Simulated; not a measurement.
# The valence band of HfSiO4 as photoemission sees it, part 2 of 3

What would valence photoemission of HfSiO4 look like, and what sets its shape?

DFT, PBE, plane-wave PAW, default files, scalar-relativistic (the session's first sound run).

So far: The structure; The base run.

## 2. The base run (continued)

Electrostatic potential energy in the ac plane of the conventional cell at fractional y = 0.000, with atoms of Hf and Si and O within 0.2 Å of it. With pseudopotentials it is smooth inside the atoms' cores, unlike the true potential.

Ten even steps from '0' (-47 eV) to '9' (15 eV), each cell a mean:
```
335897788888789733
347999875568999863
778999743236899987
986468733325875589
973037733335841158
663138863347851257
146579987778986552
016999999999999830
027999999999999840
468999987679999974
889999862147999998
999999830016999999
889998740026899998
568973354454359875
236841158872027743
325852369984248733
```
Columns run along a (6.6 Å; values clipped at the 3rd and 97th percentile), rows up along c (6.0 Å), edges of the conventional cell, whose origin can differ from the input's. Atoms in or near the plane, at fractional coordinates: Hf at (0.00, 0.00), Hf at (0.50, 0.75), Si at (0.00, 0.50), Si at (0.50, 0.25), O at (0.82, 0.68), O at (0.18, 0.68), O at (0.32, 0.07), O at (0.68, 0.07).

The spectra weight each projected shell by its atomic cross section (Dirac–Hartree–Slater) and angular factor, for unpolarised light with the analyser at 45° from the beam. Broadening, on top of any smearing of the DOS itself: a Gaussian of 0.15 eV and a Lorentzian of 0.2 eV plus 0.05 times the binding energy (full widths), Fermi edge at 20 K. Curves are cut 10 eV under the photon energy, above any shell that the free atom's threshold puts out of reach, or at the lower edge of the window: 9.2 eV at 21.2 eV, 20.7 eV at 40.8 eV, 20.7 eV at 1486.7 eV, 20.7 eV at 5414.7 eV and 20.7 eV at 5950 eV. A star in tables and legends marks shells that hold the states left over by the projection (0.6 % of the filled ones), a stand-in for orbitals that the files don't project on. Dipole terms alone, which is rough above 3 keV; no background, satellites or final-state effects.

Share of each shell in the spectrum's area (%), by photon energy:

```csv
shell,21.2 eV,40.8 eV,1486.7 eV,5414.7 eV,5950 eV
Hf 5d,12.6,6.3,1.8,7.3,7.9
Hf 4f,0.0,2.7,91.8,77.8,76.0
O 2s,0.0,6.0,4.7,11.8,12.7
O 2p,87.1,84.0,1.2,0.9,0.9
```

At this lattice the functional leaves a pressure of 7.5 GPa, which widens the bands against the functional's own equilibrium.

## 3. With spin–orbit coupling

This step: DFT, PBE, plane-wave PAW, default files, with spin-orbit coupling.

Spin–orbit coupling splits and shifts levels of heavy atoms, so the bands are solved again with spinors.

input.yaml reads:

```yaml
crystal:
  lattice:
    - [-3.28625, 3.28625, 2.9816]
    - [3.28625, -3.28625, 2.9816]
    - [3.28625, 3.28625, -2.9816]
  atoms:
    - { symbol: Hf, position: [0.0, 0.0, 0.0] }
    - { symbol: Hf, position: [0.75, 0.25, 0.5] }
    - { symbol: Si, position: [0.5, 0.5, 0.0] }
    - { symbol: Si, position: [0.25, 0.75, 0.5] }
    - { symbol: O, position: [0.6802, 0.4957, 0.8155] }
    - { symbol: O, position: [0.2457, 0.9302, 0.3155] }
    - { symbol: O, position: [0.6802, 0.8647, 0.1845] }
    - { symbol: O, position: [0.6147, 0.9302, 0.6845] }
    - { symbol: O, position: [0.0698, 0.3853, 0.3155] }
    - { symbol: O, position: [0.5043, 0.3198, 0.1845] }
    - { symbol: O, position: [0.0698, 0.7543, 0.6845] }
    - { symbol: O, position: [0.1353, 0.3198, 0.8155] }
kpoints:
  mp_grid: { grid: [6, 6, 6] }
  band_path:
    path:
      - [[0.0, 0.0, 0.0], [0.0, 0.0, 0.5], [-0.5, 0.5, 0.5], [0.0, 0.0, 0.0], [0.455796, 0.455796, -0.455796]]
      - [[-0.455796, 0.544204, 0.455796], [-0.5, 0.5, 0.5]]
      - [[0.0, 0.0, 0.5], [0.25, 0.25, 0.25], [0.0, 0.5, 0.0], [0.0, 0.0, 0.0]]
    npoints: 11
scf:
  occupations: { method: fermi_dirac, width: 0.02 }
  n_extra_bands: 56
hamiltonian:
  xc: pbe
  pseudopotentials: { kind: paw_fr }
output:
  forces: true
  stress: true
  dos:
    projected: true
    de: 0.05
    e_range: [-30, 12]
    nscf_kmesh: { grid: [10, 10, 10] }
    method: { smearing: { sigma: 0.08, scheme: gaussian } }
  fatbands: true
magnetization:
  noncollinear: true
  spin_orbit: true
```

The run is started by

```console
> dft run input.yaml --threads 4 --pin off --max-ram 12288MiB --backend cpu --events-out ev --progress --plain --runs-dir out
```

Numbers of over 12 decimals in the logs are rounded to 6 here.

The log of the run:

```text
[...]
non-collinear run that drives no moment, with spin-orbit: no starting moment large enough to seed its density (crystal.atoms[].spin), no starting occupations that ask for one, no magnetisation constraint and no magnetic field, so the semilocal B_xc is pinned to zero
Crystal: 12 atoms, lattice volume = 128.798 Å³
Basis set: ecut = 420 eV, 2513 PW (Γ), exchange–correlation on 80×80×80 points (8 copies of the dense FFT grid, shifted against one another)
Bands: 164, of which v1, the nominal top of the filled ones, is band 108 counted from 1 (107 counted from 0)
Symmetry: 16 space group operations + 16 with time reversal
[...]
k-points: 30 of 216
Projection manifold: j_resolved (fully-relativistic pseudo-atomic orbitals)
[...]
SCF iter   1: F=—  HF=-37316.693386 eV  |F-HF|=—  |Δ(HF+E_count)|=         —  Δρ=1.05e-1  dr2=2.47e1  dr2_m=0.00e0 (ungated)  ethr=3.10e-3  |M|=0.00e0 ∫|m|=0.00e0 μB  |m|>n=0.0e0 m-floor=0.0e0 τ_xc=0.0e0  β_m=0.30  ⟨swp⟩=5.7  Hψ=11586  notcnv=0  defer=468
[...]
spin=Noncollinear: Resta preconditioning applied to the charge; magnetization (m_x, m_y, m_z) channels mix plain (no charge-response kernel on spin).
SCF iter   2: F=—  HF=-37311.582175 eV  |F-HF|=—  |Δ(HF+E_count)|=    5.11e0  Δρ=6.64e-2  dr2=8.54e0  dr2_m=0.00e0 (ungated)  ethr=3.10e-3  |M|=0.00e0 ∫|m|=0.00e0 μB  |m|>n=0.0e0 m-floor=0.0e0 τ_xc=0.0e0  β_m=0.49  ⟨swp⟩=2.1  Hψ=4505  notcnv=0  defer=1506
[...]
SCF iter  10: F=-37308.894409 eV  HF=-37308.894409 eV  |F-HF|=1.43e-8  |Δ(HF+E_count)|=   2.82e-7  Δρ=3.64e-6  dr2=1.79e-8  dr2_m=0.00e0 (ungated)  ethr=9.26e-11  |M|=0.00e0 ∫|m|=0.00e0 μB  |m|>n=0.0e0 m-floor=0.0e0 τ_xc=0.0e0  ⟨swp⟩=12.3  Hψ=14874  notcnv=0
SCF 1 converged in 10 iterations: F = -37308.894409 eV  dr2 = 1.79e-8
[...]
NSCF: frozen V_eff on 91 k-points
[...]
SCF converged after 10 iterations
Magnetization: |M| = 0.0000 μB,  M = (+0.0000, +0.0000, +0.0000) μB
Absolute magnetization: 0.0000 μB (∫|m|)
  site 0: m = (+0.0000, +0.0000, +0.0000) μB, |m| = 0.0000 μB  (R = 0.87 Å)
  site 1: m = (+0.0000, +0.0000, +0.0000) μB, |m| = 0.0000 μB  (R = 0.87 Å)
  site 2: m = (+0.0000, +0.0000, +0.0000) μB, |m| = 0.0000 μB  (R = 0.67 Å)
  site 3: m = (+0.0000, +0.0000, +0.0000) μB, |m| = 0.0000 μB  (R = 0.67 Å)
  site 4: m = (+0.0000, +0.0000, +0.0000) μB, |m| = 0.0000 μB  (R = 0.67 Å)
  site 5: m = (+0.0000, +0.0000, +0.0000) μB, |m| = 0.0000 μB  (R = 0.67 Å)
  site 6: m = (+0.0000, +0.0000, +0.0000) μB, |m| = 0.0000 μB  (R = 0.67 Å)
  site 7: m = (+0.0000, +0.0000, +0.0000) μB, |m| = 0.0000 μB  (R = 0.67 Å)
  site 8: m = (+0.0000, +0.0000, +0.0000) μB, |m| = 0.0000 μB  (R = 0.67 Å)
  site 9: m = (+0.0000, +0.0000, +0.0000) μB, |m| = 0.0000 μB  (R = 0.67 Å)
  site 10: m = (+0.0000, +0.0000, +0.0000) μB, |m| = 0.0000 μB  (R = 0.67 Å)
  site 11: m = (+0.0000, +0.0000, +0.0000) μB, |m| = 0.0000 μB  (R = 0.67 Å)
Free energy (F): -37308.894409 eV
[...]
Internal energy: -37308.894409 eV  (E = F + TS)
E sigma→0 (E₀):  -37308.894409 eV
Fermi energy:    12.785913 eV
[...]
--- Forces (eV/Å), atoms counted from 1 ---
  atom   1  Hf    -0.00000000     0.00000000    -0.00000000
  atom   2  Hf     0.00000000     0.00000000     0.00000000
  atom   3  Si     0.00000000     0.00000000     0.00000000
  atom   4  Si    -0.00000000     0.00000000    -0.00000000
  atom   5  O     -0.28272640     0.00000000     0.20316967
  atom   6  O      0.00000000    -0.28272640     0.20316967
  atom   7  O      0.28272640     0.00000000     0.20316967
  atom   8  O      0.00000000     0.28272640     0.20316967
  atom   9  O     -0.28272640     0.00000000    -0.20316967
  atom  10  O      0.00000000     0.28272640    -0.20316967
  atom  11  O      0.28272640     0.00000000    -0.20316967
  atom  12  O     -0.00000000    -0.28272640    -0.20316967
  max |Σ_I F_I| component: 5.55e-17 eV/Å
--- Stress (GPa, compression-positive) ---
        7.076745       0.000000       0.000000
        0.000000       7.076745      -0.000000
        0.000000      -0.000000       7.921215
  P = ⅓ Tr σ = 7.3582 GPa (73.582 kbar)
--- Band table (eV; the first three rows and the last of 30) ---
  k-point 0: bands = [... 104 lower, 9.5839, 9.5839, 10.0824, 10.0824, 15.9170, 15.9170, 16.1142, 16.1142, ... 52 higher]
  k-point 1: bands = [... 104 lower, 9.5563, 9.5563, 9.9667, 9.9667, 15.8053, 15.8053, 15.9307, 15.9307, ... 52 higher]
  k-point 2: bands = [... 104 lower, 9.4915, 9.4915, 9.6962, 9.6962, 15.6107, 15.6107, 15.6632, 15.6632, ... 52 higher]
  k-point 29: bands = [... 104 lower, 9.2311, 9.2311, 9.2311, 9.2311, 16.3039, 16.3039, 16.3039, 16.3039, ... 52 higher]
```

The job ended after 4 min (4 threads of Intel Xeon Platinum 8559C (Emerald Rapids), shared host; peak memory 2.8 GiB).

Numbers from this step:

| Property | Result |
| --- | --- |
| free energy | -37308.8944 eV |
| pressure | 7.358 GPa |
| gap on the k-mesh | 5.447 eV |
| share of occupied states in no projected shell | 0.0055 of the occupied states in the window |
| gap on the path | 5.442 eV |
| least direct gap on the path | 5.821 eV |

The electronic bands at the labelled points (eV, zero at the valence-band maximum; v1 is the highest filled band, c1 the lowest empty one):

```csv
point,v4,v3,v2,v1,c1,c2,c3,c4
Γ,-0.50,-0.50,0.00,0.00,5.83,5.83,6.03,6.03
0.45 of the way,-0.55,-0.55,-0.20,-0.20,5.65,5.65,5.74,5.74
X,-0.58,-0.58,-0.58,-0.58,5.46,5.46,5.46,5.46
0.55 of the way,-0.78,-0.78,-0.77,-0.77,5.88,5.88,5.93,5.93
M,-0.85,-0.85,-0.85,-0.85,6.22,6.22,6.22,6.22
0.55 of the way,-0.54,-0.54,-0.46,-0.46,5.71,5.71,5.79,5.79
Γ,-0.50,-0.50,0.00,0.00,5.83,5.83,6.03,6.03
0.45 of the way,-0.24,-0.24,-0.13,-0.13,5.88,5.88,6.27,6.27
Z,-0.81,-0.81,-0.79,-0.79,6.16,6.16,6.26,6.26
jump to Z0,-0.81,-0.81,-0.79,-0.79,6.16,6.16,6.26,6.26
0.45 of the way,-0.84,-0.84,-0.83,-0.83,6.19,6.19,6.25,6.25
M,-0.85,-0.85,-0.85,-0.85,6.22,6.22,6.22,6.22
jump to X,-0.58,-0.58,-0.58,-0.58,5.46,5.46,5.46,5.46
0.45 of the way,-0.54,-0.54,-0.53,-0.53,5.45,5.45,5.46,5.46
P,-0.49,-0.49,-0.49,-0.49,5.45,5.45,5.48,5.48
0.45 of the way,-0.52,-0.52,-0.32,-0.32,5.51,5.51,5.67,5.67
N,-0.26,-0.26,-0.18,-0.18,5.71,5.71,5.85,5.85
0.45 of the way,-0.33,-0.33,-0.12,-0.12,5.72,5.72,5.94,5.94
Γ,-0.50,-0.50,0.00,0.00,5.83,5.83,6.03,6.03
```

Of the projections kept (Hf s, Hf d, Hf f, Si s, Si p, O s, O p, not projected), the largest for each band there; the rest of the weight can lie on other orbitals:

```csv
point,v4,v3,v2,v1,c1,c2,c3,c4
Γ,O p 0.96,O p 0.96,O p 0.99,O p 0.99,Hf d 0.94,Hf d 0.94,Hf d 0.69,Hf d 0.69
X,O p 0.98,O p 0.98,O p 0.98,O p 0.98,Hf d 0.72,Hf d 0.72,Hf d 0.72,Hf d 0.72
M,O p 0.96,O p 0.96,O p 0.96,O p 0.96,Hf d 0.78,Hf d 0.78,Hf d 0.78,Hf d 0.78
Γ,O p 0.96,O p 0.96,O p 0.99,O p 0.99,Hf d 0.94,Hf d 0.94,Hf d 0.69,Hf d 0.69
Z,O p 0.96,O p 0.96,O p 0.96,O p 0.96,Hf d 0.80,Hf d 0.80,Hf d 0.77,Hf d 0.77
Z0,O p 0.96,O p 0.96,O p 0.96,O p 0.96,Hf d 0.80,Hf d 0.80,Hf d 0.77,Hf d 0.77
```

The DOS has structure finer than the step of the table below, so its rows give means over 2 eV, whole bins alone (the curve runs from -27.3 to 14.6 eV). Peaks (eV: height): total -27.0: 28.2, -16.9: 24.0, -11.1: 63.1, -9.3: 86.1; O 2p -4.6: 6.39, -3.5: 7.74, -2.2: 9.25, -0.9: 13.6; Hf 4f -11.1: 62.8, -9.3: 85.4; Hf 5d 5.7: 6.88, 6.5: 6.41, 7.4: 4.01, 7.9: 3.95; Si 3p -17.3: 1.49, -16.9: 2.42, 9.7: 3.11, 12.1: 1.73.

* holds the states left over by the projection beside any projected weight of its own. The DOS by E, zero at the valence-band maximum; means over each step; 7 of 10 lines; values in states/eV/cell:

```csv
E (eV),total,O 2p,Hf 4f,Hf 5d,Si 3p,O 2s,Hf 6p*
-26,2.38,0.0483,0,0.00415,0.0114,0.0360,0
-24,0,0,0,0,0,0,0
-22,0,0,0,0,0,0,0
-20,0.0766,0.00175,0,3.2e-4,8.3e-4,0.0457,3.8e-4
-18,4.28,0.0990,0.00452,0.207,0.354,3.01,0.0649
-16,3.65,0.0251,0.0100,0.193,0.371,2.96,0.0490
-14,0,0,0,0,0,0,0
-12,3.94,0.0146,3.92,6.1e-4,0.00119,0.00230,2.4e-4
-10,10.1,0.0561,9.99,0.00201,0.00396,0.00514,9.4e-4
-8,0.399,0.258,0.00331,0.0390,0.00313,0.0222,0.00267
-6,3.52,2.44,0.0229,0.300,0.206,0.197,0.0414
-4,6.74,5.23,0.0204,0.643,0.463,0.158,0.116
-2,9.07,7.97,0.0216,0.630,0.145,0.0764,0.165
0,4.27,4.09,0.00688,0.0852,0.0216,0.0110,0.0581
2,0,0,0,0,0,0,0
4,0,0,0,0,0,0,0
6,4.76,0.473,4.1e-4,3.53,0.225,0.265,0.172
8,4.72,0.674,7.3e-4,2.63,0.322,0.420,0.269
10,4.55,0.896,6.7e-4,1.21,1.29,0.254,0.646
12,4.14,0.546,2.6e-4,0.173,0.990,0.200,1.13
```

Side by side:

```csv
quantity,this run,base run,difference
gap on the path (eV),5.4422,5.4493,-0.00710
least direct gap on the path (eV),5.8209,5.8277,-0.00680
gap on the k-mesh (eV),5.4473,5.4638,-0.0165
```

At this level the gap is 5.44 eV on the path.

## 4. With r²SCAN

This step: DFT, r2SCAN, plane-wave PAW, default files, scalar-relativistic.

The run is repeated with r²SCAN on the same cell, to see how much the levels hang on the functional.

Changes to input.yaml since step 3:

```diff
@@ -28,6 +28,6 @@
   occupations: { method: fermi_dirac, width: 0.02 }
-  n_extra_bands: 56
+  n_extra_bands: 28
 hamiltonian:
-  xc: pbe
-  pseudopotentials: { kind: paw_fr }
+  xc: r2scan
+  pseudopotentials: { kind: paw }
 output:
@@ -40,6 +40,2 @@
     nscf_kmesh: { grid: [10, 10, 10] }
-    method: { smearing: { sigma: 0.08, scheme: gaussian } }
   fatbands: true
-magnetization:
-  noncollinear: true
-  spin_orbit: true
```

The log of the run:

```text
[...]
Crystal: 12 atoms, lattice volume = 128.798 Å³
Basis set: ecut = 500 eV, 3231 PW (Γ), exchange–correlation on 180×180×180 points (64 copies of the dense FFT grid, shifted against one another)
Bands: 82, of which v1, the nominal top of the filled ones, is band 54 counted from 1 (53 counted from 0)
Symmetry: 16 space group operations
[...]
k-points: 30 of 216
[...]
SCF iter   1: F=—  HF=-37313.252663 eV  |F-HF|=—  |Δ(HF+E_count)|=         —  Δρ=9.56e-3  dr2=1.00e-1  dr2_τ=9.83e-1  ethr=1.77e-3  ⟨swp⟩=5.9  Hψ=10653  notcnv=0  defer=152
[...]
SCF iter   7: F=-37313.532842 eV  HF=-37313.532842 eV  |F-HF|=5.30e-9  |Δ(HF+E_count)|=   4.56e-7  Δρ=6.37e-6  dr2=5.42e-8  dr2_τ=3.97e-9  ethr=9.26e-11  ⟨swp⟩=9.7  Hψ=13988  notcnv=0
SCF 1 converged in 7 iterations: F = -37313.532842 eV  dr2 = 5.42e-8
[...]
SCF converged after 7 iterations
Free energy (F): -37313.532842 eV
[...]
Internal energy: -37313.532842 eV  (E = F + TS)
E sigma→0 (E₀):  -37313.532842 eV
Fermi energy:    12.646800 eV
[...]
--- Forces (eV/Å), atoms counted from 1 ---
  atom   1  Hf    -0.00000000     0.00000000    -0.00000000
  atom   2  Hf     0.00000000     0.00000000     0.00000000
  atom   3  Si     0.00000000     0.00000000     0.00000000
  atom   4  Si    -0.00000000    -0.00000000    -0.00000000
  atom   5  O     -0.05787495     0.00000000     0.01994156
  atom   6  O      0.00000000    -0.05787495     0.01994156
  atom   7  O      0.05787495     0.00000000     0.01994156
  atom   8  O      0.00000000     0.05787495     0.01994156
  atom   9  O     -0.05787495     0.00000000    -0.01994156
  atom  10  O     -0.00000000     0.05787495    -0.01994156
  atom  11  O      0.05787495    -0.00000000    -0.01994156
  atom  12  O     -0.00000000    -0.05787495    -0.01994156
  max |Σ_I F_I| component: 6.94e-18 eV/Å
--- Stress (GPa, compression-positive) ---
        1.097217       0.000000       0.000000
        0.000000       1.097217       0.000000
        0.000000      -0.000000       1.243796
  P = ⅓ Tr σ = 1.1461 GPa (11.461 kbar)
--- Band table (eV; the first three rows and the last of 30) ---
  k-point 0: bands = [... 50 lower, 9.0874, 9.0874, 9.0879, 9.6537, 16.0481, 16.3234, 16.5218, 16.5218, ... 24 higher]
  k-point 1: bands = [... 50 lower, 8.8685, 8.9720, 9.1090, 9.5366, 15.9517, 16.1042, 16.4575, 16.5049, ... 24 higher]
  k-point 2: bands = [... 50 lower, 8.7928, 8.8913, 9.0477, 9.2604, 15.7895, 15.7966, 16.5269, 16.5744, ... 24 higher]
  k-point 29: bands = [... 50 lower, 8.5493, 8.5493, 8.7811, 8.7811, 16.5066, 16.5066, 16.9753, 16.9753, ... 24 higher]
```

Elapsed: 25 s, on 4 threads; peak memory 1.3 GiB.

This step gave:

| Quantity | Value |
| --- | --- |
| free energy | -37313.5328 eV |
| Fermi energy | 12.65 eV |
| pressure | 1.146 GPa |
| gap on the k-mesh | 6.034 eV |
| share of occupied states in no projected shell | 0.0061 of the occupied states in the window |
| gap on the path | 6.019 eV |
| least direct gap on the path | 6.394 eV |

Electronic bands along the path, in eV, zero at the valence-band maximum; v1 is the highest filled band, c1 the lowest empty one:

```csv
point,v4,v3,v2,v1
Γ,-0.57,-0.57,-0.57,0.00
0.45 of the way,-0.83,-0.70,-0.57,-0.21
X,-0.92,-0.92,-0.60,-0.60
0.55 of the way,-1.10,-1.10,-0.79,-0.79
M,-1.10,-1.10,-0.87,-0.87
0.55 of the way,-0.87,-0.73,-0.56,-0.46
Γ,-0.57,-0.57,-0.57,0.00
0.45 of the way,-0.89,-0.27,-0.27,-0.13
Z,-1.04,-1.04,-0.82,-0.82
jump to Z0,-1.04,-1.04,-0.82,-0.82
0.45 of the way,-1.07,-1.07,-0.86,-0.86
M,-1.10,-1.10,-0.87,-0.87
jump to X,-0.92,-0.92,-0.60,-0.60
0.45 of the way,-0.95,-0.95,-0.55,-0.55
P,-1.11,-1.11,-0.50,-0.50
0.45 of the way,-1.01,-0.76,-0.52,-0.33
N,-0.93,-0.84,-0.27,-0.18
0.45 of the way,-0.72,-0.61,-0.33,-0.13
Γ,-0.57,-0.57,-0.57,0.00
```

Of the projections kept (Hf s, Hf d, Hf f, Si s, Si p, O s, O p, not projected), the largest for each band there; the rest of the weight can lie on other orbitals:

```csv
point,v4,v3,v2,v1
Γ,O p 0.96,O p 0.96,O p 0.99,O p 0.99
X,O p 0.95,O p 0.95,O p 0.98,O p 0.98
M,O p 0.96,O p 0.96,O p 0.97,O p 0.97
Γ,O p 0.96,O p 0.96,O p 0.99,O p 0.99
Z,O p 0.96,O p 0.96,O p 0.96,O p 0.96
Z0,O p 0.96,O p 0.96,O p 0.96,O p 0.96
```

This run's widths, added to any smearing of the DOS itself: Gaussian 0.6 eV, Lorentzian 0.2 eV plus 0.08 an eV of depth. Intensity against binding energy, zero at the valence-band maximum; values in % of the maximum within 13 eV:

```csv
binding energy (eV),21.2 eV,150 eV,600 eV,1486.7 eV,8047.8 eV
0,27.6,7.29,0.651,0.537,1.25
2,79.3,19.5,1.65,1.69,7.61
4,53.2,13.8,1.78,1.98,8.27
6,23.6,8.30,2.39,2.55,7.39
8,4.32,7.24,6.11,6.16,7.33
10,-,87.5,87.5,87.5,87.5
12,-,10.5,10.1,10.1,10.8
14,-,3.12,2.41,2.46,3.75
16,-,3.99,1.63,1.82,6.24
18,-,17.0,4.28,5.32,29.4
20,-,6.49,1.74,2.18,12.4
```

Spectra as before, but with a recipe of its own (widths, and in some runs the light), which changes peak heights and what is resolved: Gaussian 0.6 eV, Lorentzian 0.2 eV plus 0.08 times the binding energy, linear light, analyser at 10°, Fermi edge at 300 K; some photon energies differ too.

The two runs compared:

```csv
quantity,this run,base run,difference
gap on the path (eV),6.0194,5.4493,0.570
least direct gap on the path (eV),6.3944,5.8277,0.567
gap on the k-mesh (eV),6.0342,5.4638,0.570
```

One result that differs is the gap on the path, 6.02 eV against 5.45 eV.

At this level the gap is 6.02 eV on the path.

(Continued in part 3 of 3.)

[Logs are printed without paths, hosts, clocks, repeated set-up lines and the standing remarks that a program may print on its own settings, such as how far it seeks lower states.]

[Hosts, paths, dates, database ids (printed as entryN), source tags and the programs' standing remarks are cut or masked in the printed files.]

[Maps of the electrostatic potential energy from the program leave out the sawtooth potential of an applied field or a dipole correction, so their vacuum need not be flat; work functions include it.]

[Peak lists hold at most the 14 tallest peaks of each spectrum; further lines can be left out.]
